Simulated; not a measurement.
## NaCaVO4 (Cmcm):Mo_V, thermodynamic levels from a 28-atom cell

Wanted: the transition levels of a substitutional impurity in NaCaVO4 (Cmcm), from a cell of 28 host atoms with 1 V taken out and 1 Mo put in.

Program: an electronic-structure code. Level of theory: place-levels on PBEsol runs: charge-transition levels and formation energies with image-charge correction and potential alignment at the atomic sites; PAW set soft_1. Results are calculated unless marked as measured.

**1. The starting structure**

The cell holds 28 atoms: 4 Na, 4 Ca, 3 V, 1 Mo and 16 O. Its edges and angles: a = 5.850 Å, b = 9.253 Å, c = 7.106 Å, α = 90.0°, β = 90.0°, γ = 90.0°. It derives from NaCaVO4 (space group Cmcm). Nearest the centre at fractional (0.500, 0.352, 0.250): Mo12 at 0.00 Å, O14 at 1.69 Å, O20 at 1.69 Å, O28 at 1.74 Å, O23 at 1.74 Å, Na4 at 3.03 Å, Na3 at 3.33 Å, Na2 at 3.57 Å.

The host's dielectric constants go in as inputs: (3.41, 3.40, 3.29) for the electrons alone, (23.61, 8.76, 7.34) with the ions, computed on the host (DFPT, PBEsol).

The cell's shortest repeat is 5.8 Å.

**2. Charge states**

A transition level is the Fermi level at which two charge states cost the same, so each charge needs its own total energy, at its own relaxed structure.

Each atom starts 0.05 Å or so off its site in a random direction: a symmetric start keeps its symmetry, and would miss off-centre moves and Jahn–Teller distortions. Forces are taken at one point at (¼, ¼, ¼). The cell holds 1 electron more than the neutral one, with a uniform background that keeps it neutral on the whole.

The sampling was tested on the host first: at the k-points planned (1x1x1 shifted 0.25 0.25 0.25) its energy lies 0.000 eV an atom from the dense-mesh value, under the bound of 0.02 eV set for this test; that bounds the host's error, not the defect's.

One state's input; the others differ in charge, spin, start and seed, and in occupations where the table says so.

Input file qm1.relax_smeared/input.yaml:

```yaml
crystal:
  lattice:
    - [5.84954686, 0.0, 0.0]
    - [0.0, 9.2529522, 0.0]
    - [0.0, 0.0, 7.10634231]
  atoms:
    - { symbol: Na, position: [0.0, 0.82040618, 0.75] }
    - { symbol: Na, position: [0.5, 0.32040618, 0.75] }
    - { symbol: Na, position: [0.0, 0.17959382, 0.25] }
    - { symbol: Na, position: [0.5, 0.67959382, 0.25] }
    - { symbol: Ca, position: [0.0, 0.5, 0.5] }
    - { symbol: Ca, position: [0.5, 0.0, 0.5] }
    - { symbol: Ca, position: [0.0, 0.5, 0.0] }
    - { symbol: Ca, position: [0.5, 0.0, 0.0] }
    - { symbol: V, position: [0.0, 0.14794337, 0.75] }
    - { symbol: V, position: [0.5, 0.64794337, 0.75] }
    - { symbol: V, position: [0.0, 0.85205663, 0.25] }
    - { symbol: Mo, position: [0.5, 0.35205663, 0.25] }
    - { symbol: O, position: [0.0, 0.74561744, 0.05756989] }
    - { symbol: O, position: [0.5, 0.24561744, 0.05756989] }
    - { symbol: O, position: [0.0, 0.25438256, 0.55756989] }
    - { symbol: O, position: [0.5, 0.75438256, 0.55756989] }
    - { symbol: O, position: [0.0, 0.25438256, 0.94243011] }
    - { symbol: O, position: [0.5, 0.75438256, 0.94243011] }
    - { symbol: O, position: [0.0, 0.74561744, 0.44243011] }
    - { symbol: O, position: [0.5, 0.24561744, 0.44243011] }
    - { symbol: O, position: [0.24110214, 0.03747483, 0.75] }
    - { symbol: O, position: [0.74110214, 0.53747483, 0.75] }
    - { symbol: O, position: [0.25889786, 0.46252517, 0.25] }
    - { symbol: O, position: [0.75889786, 0.96252517, 0.25] }
    - { symbol: O, position: [0.25889786, 0.53747483, 0.75] }
    - { symbol: O, position: [0.75889786, 0.03747483, 0.75] }
    - { symbol: O, position: [0.24110214, 0.96252517, 0.25] }
    - { symbol: O, position: [0.74110214, 0.46252517, 0.25] }
  host:
    repeats: [1, 1, 1]
    atoms:
      - { symbol: Na, position: [0.0, 0.82040618, 0.75] }
      - { symbol: Na, position: [0.5, 0.32040618, 0.75] }
      # ... 26 more atoms of the perfect host
total_charge: -1
basis:
  ecutwfc: 420
  xc_grid: 2
hamiltonian:
  xc: pbesol
  pseudopotentials: { kind: paw, paw: { folder: soft_1 }, xc_functional: pbe }
kpoints:
  mp_grid: { grid: [1, 1, 1], shift: [0.25, 0.25, 0.25] }
scf:
  occupations: { method: fermi_dirac, width: 0.01 }
  max_iter: 100
output:
  forces: true
  charged_corrections:
    epsilon: [3.41, 3.4, 3.29]
    static_epsilon: [23.61, 8.76, 7.34]
    defect_position: [0.5, 0.352057, 0.25]
relax:
  f_tol: 0.02
  max_steps: 80
  random_displacement: { amplitude: 0.05, seed: 4934 }
checkpoint:
  write: "../qm1.relax_smeared.run"
  compress: false
  write_wavefunctions: true
  write_every: 100000
```

Started as:

```bash
$ dft run input.yaml --threads 4 --pin off --max-ram 15073MiB --backend cpu --events-out ev --progress --plain --runs-dir out
```

The relaxed structure is kept and the sampling changed to a 2×2×2 shifted mesh.

The run of this state that the levels use, under PBEsol:

Input file qm1.point/input.yaml:

```yaml
crystal:
  checkpoint: "../qm1.relax_smeared.run"
  host: checkpoint
total_charge: -1
basis:
  ecutwfc: 420
  xc_grid: 2
hamiltonian:
  xc: pbesol
  pseudopotentials: { kind: paw, paw: { folder: soft_1 }, xc_functional: pbe }
kpoints:
  mp_grid: { grid: [2, 2, 2], shift: [0.5, 0.5, 0.5] }
scf:
  occupations: { method: fermi_dirac, width: 0.01 }
  max_iter: 100
output:
  forces: true
  eigenvalues: true
  charged_corrections:
    epsilon: [3.41, 3.4, 3.29]
    static_epsilon: [23.61, 8.76, 7.34]
    defect_position: [0.5, 0.352057, 0.25]
  eigenstates: { localisation: true }
  populations: true
  band_densities: [{ bands: [v1, v1] }, { bands: [c1, c1] }]
  write_density: true
  write_potential: true
  volumetric_format: npy
checkpoint:
  read: "../qm1.relax_smeared.run"
  write: "../qm1.point.run"
  compress: false
  write_wavefunctions: false
  write_every: 100000
```

Relaxations under PBEsol at one point at (¼, ¼, ¼); times on 4 threads of Arm Neoverse V1, shared host:

```
charge  moment (μB)  occupations        outcome  steps  largest displacement against the far atoms (Å)  time
    −1            0        fixed  not converged      -                                               -  14 s
    −1            0  fermi-dirac      converged     25                                            0.70  82 s
     0            1        fixed      converged      9                                            0.35  47 s
    +1            0        fixed      converged      6                                            0.16  17 s
    −1            2        fixed      converged     12                                            0.38  88 s
```

Single points under PBEsol at a 2×2×2 shifted mesh; times on 4 threads of Arm Neoverse V1, shared host:

```
charge  moment (μB)  occupations    outcome  time
    −1            0  fermi-dirac  converged  16 s
     0            1  fermi-dirac  converged  33 s
    +1            0  fermi-dirac  converged  12 s
    −1            2  fermi-dirac  converged  39 s
```

Distances (Å) from Mo12 to the nearest atoms after relaxation with PBEsol:

```
charge  moment (μB)      1.      2.      3.      4.       5.       6.
    −1            0  O 1.82  O 1.83  O 1.87  O 1.87  Na 3.11  Na 3.27
    −1            2  O 1.80  O 1.80  O 1.85  O 1.85  Na 3.12  Na 3.34
     0            1  O 1.79  O 1.79  O 1.84  O 1.84  Na 3.11  Na 3.35
    +1            0  O 1.74  O 1.74  O 1.79  O 1.79  Na 3.17  Na 3.39
```

**3. Placing the levels, PBEsol, a 2×2×2 shifted mesh**

A charged cell interacts with its images and the background, and its potential has another zero than the host's. place-levels removes the first by a point-charge model, screened by the static dielectric constant since the ions have relaxed around the charge, and the second by comparing potentials at atoms far from the defect.

The host is a run of the defect-free crystal in the same cutoffs, grids and k-points, so that basis and sampling errors cancel in part in the differences. Its band edges come from a run of the primitive cell that searches the zone for them. Chemical potentials are energies per atom of V (bcc) and Mo (bcc), run with the same functional and cutoff.

Input file levels.point.yaml:

```yaml
host:
  run: host.point.run
  levels_from: { run: edges.point.run }
states: [qm1.point.run, q0_M1.point.run, qp1.point.run, qm1_M2.point.run]
geometry_from:
  qm1.point.run: qm1.relax_smeared.run
  q0_M1.point.run: q0_M1.relax.run
  qp1.point.run: qp1.relax.run
  qm1_M2.point.run: qm1_M2.relax.run
  host.point.run: host.relax.run
chemical_potentials:
  V:
    energy: -2885.293891
    dataset: "<sha256 of the dataset>"
  Mo:
    energy: -4897.504667
    dataset: "<sha256 of the dataset>"
epsilon: [3.41, 3.4, 3.29]
static_epsilon: [23.61, 8.76, 7.34]
vertical:
  - { from: qm1.point.run, to: qm1.point_neutral.run }
  - { from: qp1.point.run, to: qp1.point_neutral.run }
  - { from: qm1_M2.point.run, to: qm1_M2.point_neutral.run }
```

Started as:

```bash
$ dft place-levels levels.point.yaml -- --threads 4 --pin off --max-ram 15073MiB
```

Numbers of over 12 decimals in the logs are rounded to 6 here.

The log of the run:

```text
[... repeated set-up lines and file paths are left out, and long positions are rounded to six places ...]
(+1/0) 3.322 eV above the valence edge, 0.344 eV under the conduction edge
(0/-1) 3.666 eV above the valence edge (+3.800 eV without the band-filling correction), 0.000 eV under the conduction edge
formation energy of charge +1: -0.282 eV with the Fermi level at the valence edge
formation energy of charge 0: +3.040 eV with the Fermi level at the valence edge
formation energy of charge -1: +6.706 eV with the Fermi level at the valence edge
vertical -1 to 0: no energy, since no alignment is typed
  the change from vertical[0].from (qm1.point.run) to vertical[0].to (qm1.point_neutral.run): by its spins about the atoms it stands at 0.501 0.354 0.260, with an rms radius of about 1.8 Å (1.0 1.1 1.0 Å across the planes of the cell's vectors); [...]
vertical +1 to 0: no energy, since no alignment is typed
  the change from vertical[1].from (qp1.point.run) to vertical[1].to (qp1.point_neutral.run): by its potential at epsilon [3.41, 3.4, 3.29] it stands at 0.499 0.371 0.250, with an rms radius of about 3.3 Å (1.4 2.4 1.8 Å across the planes of the cell's [...]
vertical -1 to 0: no energy, since no alignment is typed
  the change from vertical[2].from (qm1_M2.point.run) to vertical[2].to (qm1_M2.point_neutral.run): by its potential at epsilon [3.41, 3.4, 3.29] it stands at 0.004 0.094 0.750, with an rms radius of about 4.0 Å (1.8 3.1 1.7 Å across the planes of the cell's [...]
  edges by pbesol of host.levels_from (edges.point.run), its mesh sampled to repeats of 28.43 Å (the valence edge +0.226 eV and the conduction edge -0.221 eV from those of the host's own run), gap 3.666 eV; the host is sampled to repeats of 18.41 Å
  the defect's cells are sampled to repeats of 18.41 Å, like sampling
  charge +1: -35643.8793 eV with its correction of +0.537 eV, at epsilon [23.61, 8.76, 7.34], aligned at sites: +0.3677 eV, mean over 23 atomic sites at or beyond 2.92 Å from the defect at [0.5000, 0.3521, 0.2500], with +0.000000 for the charge's moments and [...]
  charge 0: +0.000 eV for its dipole among its images, +0.000 omitted
  charge -1: -35627.5962 eV with its correction of -0.414 eV, at epsilon [23.61, 8.76, 7.34], aligned at sites: +0.5831 eV, mean over 23 atomic sites at or beyond 2.92 Å from the defect at [0.5000, 0.3521, 0.2500], with +0.000000 for the charge's moments and [...]
  states[3] (qm1_M2.point.run): levels filled in part (TS 0.004 eV): its energy is of no whole electron's
  charge -1: states[0] (qm1.point.run) stands 0.112 eV higher, with a moment of 0.00 μB against 2.00
  of states[2] (qp1.point.run): it parts from the run at its places by a charge that spreads by about 2.4 Å along one vector (1.6 Å or more is wide), by its potential at epsilon [3.41, 3.4, 3.29], taken for that of held ions (one typed too small widens it), [...]
  of states[1] (q0_M1.point.run): its displacements don't fall off away from the defect: farther atoms stand 0.032 Å off the host's places. [...]
  of states[3] (qm1_M2.point.run): it parts from the run at its places by a charge that spreads by about 3.1 Å along one vector (1.6 Å or more is wide), by its potential at epsilon [3.41, 3.4, 3.29], taken for that of held ions (one typed too small widens [...]
  of states[0] (qm1.point.run): it parts from the run at its places by a charge that spreads by about 1 Å along one vector (1 Å or more is wide), by the spins about the atoms, where the cell does not tell a trapped carrier from a band state. [...]
  of vertical[0].from (qm1.point.run): it parts from the run at its places by a charge that spreads by about 1 Å along one vector (1 Å or more is wide), by the spins about the atoms, where the cell does not tell a trapped carrier from a band state. [...]
  of vertical[1].from (qp1.point.run): its displacements don't fall off away from the defect: farther atoms stand 0.083 Å off the host's places. [...]
  vertical[1].to (qp1.point_neutral.run): levels filled in part (TS 0.008 eV): its energy is of no whole electron's
  of vertical[1].to (qp1.point_neutral.run): its displacements don't fall off away from the defect: farther atoms stand 0.083 Å off the host's places. [...]
  vertical[2].from (qm1_M2.point.run): levels filled in part (TS 0.004 eV): its energy is of no whole electron's
  of vertical[2].from (qm1_M2.point.run): its moments differ from the host's by 1.6 Bohr magnetons in all (their sizes sum to 1.6), and by over 0.25 at 1 of the sites, 1 far from the defect: check that it is in the host's magnetic order and in its lowest [...]
  of vertical[2].to (qm1_M2.point_neutral.run): 1 atoms far from the defect have another moment or other orbitals than at the change's other end, and its energy holds that difference: end both runs in one magnetic state; [...]
```

It took 0.44 s on 4 threads of Arm Neoverse V1, shared host.

Under PBEsol the gap is 3.67 eV, (+1/0) 3.32, (0/−1) 3.67 (with band filling) eV.

Levels between the charges placed, in eV above the valence top:

```
        gap (eV)  (+1/0)  (0/−1)
PBEsol      3.67    3.32    3.67
```

Corrections by state:

```
charge  moment (μB)  image terms and alignment (eV)  band filling (eV)                                ε used  over the lowest of its charge, as the program ranks them, band filling apart (eV)
    +1          0.0                           0.537                  -  principal values (7.34, 8.76, 23.61)                                                                              0.000
     0          1.0                           0.000                  -                                     -                                                                              0.000
    −1          2.0                          -0.414             -0.135  principal values (7.34, 8.76, 23.61)                                                                              0.000
    −1          0.0                          -0.202                  -  principal values (7.34, 8.76, 23.61)                                                                              0.112
```

The charged structures listed were also run neutral, and place-levels reads from each pair, by the potential or the spins, how wide the charge is by which they differ; that can be the carrier of either run.

```
charge  rms radius (Å)  spread where it is widest against the cell (Å)  wide from (Å)  reading
    +1             3.3                                            2.35           1.60     wide
    −1             4.0                                            3.06           1.60     wide
```

The neutral runs of these pairs need not share the spin of the lowest neutral state, and very wide values only mean spread over the cell.

From the program's caveats on the states, each cut to its opening words:

- charge +1: it parts from the run at its places by a charge that spreads by about 2.4 Å along one vector (1.6 Å or more is wide), by its potential at epsilon [3.41, 3.4, [...]
- charge +1: its alignment with the host at atomic sites is doubtful: the mean over the far sites moves by +0.1060 eV from their farther parts to their nearer, more than [...]
- charge +1: its displacements don't fall off away from the defect: farther atoms stand 0.083 Å off the host's places
- charge 0 (1 μB): its displacements don't fall off away from the defect: farther atoms stand 0.032 Å off the host's places
- charge −1 (2 μB): it parts from the run at its places by a charge that spreads by about 3.1 Å along one vector (1.6 Å or more is wide), by its potential at epsilon [3.41, 3.4, [...]
- charge −1 (2 μB): a band-filling correction moves a carrier to the host's band edge, which changes its energy by -0.135 eV
- charge −1 (2 μB): its alignment with the host at atomic sites is doubtful: the mean over the far sites moves by -0.1398 eV from their farther parts to their nearer, more than [...]
- charge −1 (2 μB): its moments differ from the host's by 1.6 Bohr magnetons in all (their sizes sum to 1.6), and by over 0.25 at 1 of the sites, 1 far from the defect: check that [...]
- charge −1 (2 μB): its displacements don't fall off away from the defect: farther atoms stand 0.051 Å off the host's places
- charge −1: it parts from the run at its places by a charge that spreads by about 1 Å along one vector (1 Å or more is wide), by the spins about the atoms, where the cell [...]

Chemical potentials of the elements' reference phases, run alike. Formation energies (elemental references), with the Fermi level at the valence top and at the conduction bottom (gap 3.67 eV):

```
charge  at valence top (eV)  at conduction bottom (eV)  correction included (eV)
    +1                -0.28                       3.38                      0.54
     0                 3.04                       3.04                      0.00
    −1                 6.71                       3.04                     -0.55
```

(Fermi level (eV), lowest formation energy (eV)): (0.00, -0.28), (0.33, 0.05), (0.67, 0.38), (1.00, 0.72), (1.33, 1.05), (1.66, 1.38), (2.00, 1.72), (2.33, 2.05), (2.67, 2.39), (3.00, 2.72), (3.33, 3.04), (3.67, 3.04)

**4. Placing the levels, PBEsol, k-mesh 1x1x1 Gamma**

The energy is taken again at the zone centre alone, on the same structure.

Input file qm1.s0/input.yaml:

```yaml
crystal:
  checkpoint: "../qm1.relax_smeared.run"
  host: checkpoint
total_charge: -1
basis:
  ecutwfc: 420
  xc_grid: 2
hamiltonian:
  xc: pbesol
  pseudopotentials: { kind: paw, paw: { folder: soft_1 }, xc_functional: pbe }
kpoints:
  mp_grid: { grid: [1, 1, 1] }
scf:
  occupations: { method: fermi_dirac, width: 0.01 }
  max_iter: 100
output:
  forces: true
  eigenvalues: true
  charged_corrections:
    epsilon: [3.41, 3.4, 3.29]
    static_epsilon: [23.61, 8.76, 7.34]
    defect_position: [0.5, 0.352057, 0.25]
checkpoint:
  read: "../qm1.relax_smeared.run"
  write: "../qm1.s0.run"
  compress: false
  write_wavefunctions: false
  write_every: 100000
```

Wall time 3 s (4 threads); peak memory 0.53 GiB; 9.5 s of CPU time.

Input file levels.s0.yaml:

```yaml
host:
  run: host.s0.run
  levels_from: { run: edges.s0.run }
states: [qm1.s0.run, q0_M1.s0.run, qp1.s0.run, qm1_M2.s0.run]
geometry_from:
  qm1.s0.run: qm1.relax_smeared.run
  q0_M1.s0.run: q0_M1.relax.run
  qp1.s0.run: qp1.relax.run
  qm1_M2.s0.run: qm1_M2.relax.run
  host.s0.run: host.relax.run
chemical_potentials:
  V:
    energy: -2885.293891
    dataset: "<sha256 of the dataset>"
  Mo:
    energy: -4897.504667
    dataset: "<sha256 of the dataset>"
```

Started as:

```bash
$ dft place-levels levels.s0.yaml -- --threads 4 --pin off --max-ram 15073MiB
```

The log of the run:

```text
(+1/0) 3.304 eV above the valence edge, 0.362 eV under the conduction edge
[...]
formation energy of charge +1: -0.319 eV with the Fermi level at the valence edge
formation energy of charge 0: +2.984 eV with the Fermi level at the valence edge
formation energy of charge -1: +6.713 eV with the Fermi level at the valence edge
  edges by pbesol of host.levels_from (edges.s0.run), its mesh sampled to repeats of 28.43 Å (the valence edge -0.035 eV and the conduction edge -0.045 eV from those of the host's own run), gap 3.666 eV; the host is sampled to repeats of 5.85 Å
[... the lines on each state left out ...]
```

The job ended after 0.23 s (4 threads).

Under PBEsol the gap is 3.67 eV, (+1/0) 3.30, (0/−1) 3.73 (outside the gap) (with band filling) eV; the stage before (PBEsol, at other k-points) gave a gap of 3.67 eV and levels within 0.06 eV of these.

(Part 1 of 2 ends here.)

[Logs are printed without paths, hosts, clocks, repeated set-up lines and the standing remarks that a program may print on its own settings, such as how far it seeks lower states.]

[Hosts, paths, dates, database ids (printed as entryN), source tags and the programs' standing remarks are cut or masked in the printed files.]

[Where a table of states has a column of steps, it counts the stored structures, which are thinned; the runs took as many ionic steps or more.]

[A defect's name tells the site on which it was built; relaxed atoms can leave that site.]

[For some hosts the program warned that the k-mesh of the response run may be too coarse for force constants and the static dielectric constant; such warnings are not shown here.]
